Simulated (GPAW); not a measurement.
## PtSe2 (P-3m1): changed settings of a GW run in GPAW

A base run on PtSe2 (P-3m1), then changed inputs.

Method: PBE and many-body steps on it, plane waves, in GPAW 26.7.0.

Report form: the programs' logs are mostly left out.

## Step 1: The structure

Symmetry: P-3m1, No. 164, trigonal system. Conventional cell: a = 3.717 Å, b = 3.717 Å, c = 5.820 Å, α = 90.00°, β = 90.00°, γ = 120.00°. Nearest to Pt lie 6 Se at 2.52 Å. Nearest to Se lie 3 Pt at 2.52 Å. Farther neighbours and most contacts between anions are not listed.

As a file:

```xyz
3
Lattice="3.7173 0.0000 0.0000 -1.8587 3.2193 0.0000 0.0000 0.0000 5.8201" Properties=species:S:1:pos:R:3 pbc="T T T"
Pt    0.0000    0.0000    0.0000
Se    1.8587    1.0731    4.5083
Se    0.0000    2.1462    1.3118
```

The cell and positions are those that the Materials Project relaxed with its own functionals (PBE, PBE+U or r2SCAN), kept fixed. Spin-orbit coupling is left out unless a step names it.

## Step 2: Base

This step: GPAW 26.7.0; G0W0 on PBE, plane waves, PAW.

G0W0 replaces the xc potential by the self-energy, built once from these orbitals. Only a window of levels is corrected, while the sums run over the empty bands that the input names.

Input file run.py:

```python
import json
import numpy as np
from gpaw.mpi import world
from gpaw.response.g0w0 import G0W0

gw = G0W0('full.gpw',
    filename='gw',
    kpts=[0, 3, 14],
    bands=(12, 16),
    ecut=60,
    nbands=73,
    integrate_gamma='WS',
    ppa=True)
gw.calculate()
res = {mode: {k: v for k, v in r.items() if k != 'sigma_eskwn'}
       for mode, r in gw.all_results.items()}

if world.rank == 0:
    with open('result.json', 'w') as f:
        json.dump(res, f, default=lambda x: x.tolist())
```

The run is started by

```
mpirun -n 4 gpaw python run.py
```

Elapsed: 89 s, on 4 MPI ranks of Intel Xeon Platinum 8375C at 2.90GHz (Ice Lake), shared host; peak memory 1.8 GiB.

Numbers from this step:

```
G0W0 gap on the points computed              : 1.262 eV
least direct G0W0 gap on the computed points : 1.676 eV
Z at the valence top                         : 0.7854
Z at the conduction bottom                   : 0.7902
starting gap on the mesh                     : 0.7236 eV
k of the valence top                         : 0, 0, 0
k of the conduction bottom                   : 0.3333, 0.3333, 0
```

The gap on the mesh goes from 0.72 eV to 1.26 eV, a correction of +0.54 eV.

## Step 3: Treatment of q = 0

run.py, as its differences from that of step 2:

```diff
@@ -9,5 +9,5 @@
     bands=(12, 16),
-    ecut=60,
-    nbands=73,
-    integrate_gamma='WS',
+    ecut=80,
+    nbands=113,
+    integrate_gamma='reciprocal',
     ppa=True)
```

The run is started by

```
mpirun -n 4 gpaw python run.py
```

Wall time 2.1 min (4 MPI ranks); peak memory 1.8 GiB; 8.6 min of CPU time.

This step gave:

```yaml
g0w0_gap_on_the_points_computed: 1.398 eV
least_direct_g0w0_gap_on_the_computed_points: 1.759 eV
z_at_the_valence_top: 0.7828
z_at_the_conduction_bottom: 0.7890
starting_gap_on_the_mesh: 0.7236 eV
k_of_the_valence_top: 0, 0, 0
k_of_the_conduction_bottom: 0.3333, 0.3333, 0
```

Against G0W0 in GPAW (6×6×4 mesh, 73 bands, screening to 60 eV, Godby-Needs plasmon pole), the gap moves by +0.136 eV.

## Step 4: Point outside the list

run.py, as its differences from that of step 3:

```diff
@@ -7,3 +7,3 @@
     filename='gw',
-    kpts=[0, 3, 14],
+    kpts=[29],
     bands=(12, 16),
@@ -11,3 +11,3 @@
     nbands=113,
-    integrate_gamma='reciprocal',
+    integrate_gamma='WS',
     ppa=True)
```

The run is started by

```
mpirun -n 4 gpaw python run.py
```

It took 13 s on 4 MPI ranks; peak memory 0.61 GiB.

The run stopped with an error after 13 s.

The program's words: IndexError: index 29 is out of bounds for axis 0 with size 24

The fault put into this input: point outside the list.

## Step 5: The runs together

Times are wall times on 4 MPI ranks of Intel Xeon Platinum 8375C at 2.90GHz (Ice Lake), shared host, good to a factor of about two.

| run | mesh | bands | screening cutoff (eV) | DFT gap (eV) | gap on the mesh (eV) | direct (eV) | time |
| --- | --- | --- | --- | --- | --- | --- | --- |
| base | 6×6×4 | 73 | 60 | 0.724 | 1.262 | 1.676 | 89 s |
| treatment of q = 0 | 6×6×4 | 113 | 80 | 0.724 | 1.398 | 1.759 | 2.1 min |

## Step 6: Results

```json
{
  "base": "1.262 eV",
  "treatment of q = 0": "1.398 eV",
  "known limits": "not at the basis limit; no spin polarisation; d states lean on the start; no spin-orbit coupling; coarse k mesh"
}
```

**Reading.** Treatment of q = 0: +0.136 eV against base (keys changed: ecut_chi, nbands and integrate_gamma; the shift is their joint effect). Bands and cutoff are finite, so the gap is not at the basis limit. The miss can reach some tenths of an eV and take either sign; the mesh is an error of its own. These stock PAW sets were not made for GW; the filled d or f shell of Se lies in the frozen core, which bears on start and correction. In the G0W0 runs levels were corrected at 3 k points alone, so a gap called «on the mesh» is the least over those, and an edge elsewhere would be missed. The 6×6×4 mesh is coarse for this cell, which bears on the long-range parts of exchange and screening. The runs have no spin polarisation. For a closed low-spin shell that is the natural state; where a d or f shell is open it is a constraint, and the gap is then not the crystal's own. With d states at the gap, one-shot GW leans hard on its start. The many-body steps are scalar-relativistic: spin-orbit coupling is not in them.

[Paths, hosts, dates, memory and timing lines, banners, echoed tables and standing remarks are left out of the program output.]

[Logs are printed without paths, hosts, clocks, repeated set-up lines and the standing remarks that a program may print on its own settings, such as how far it seeks lower states.]

[Runs of the session that timed out or met a known fault of the program may be left out.]

[Hosts, paths, dates, database ids (printed as entryN), source tags and the programs' standing remarks are cut or masked in the printed files.]
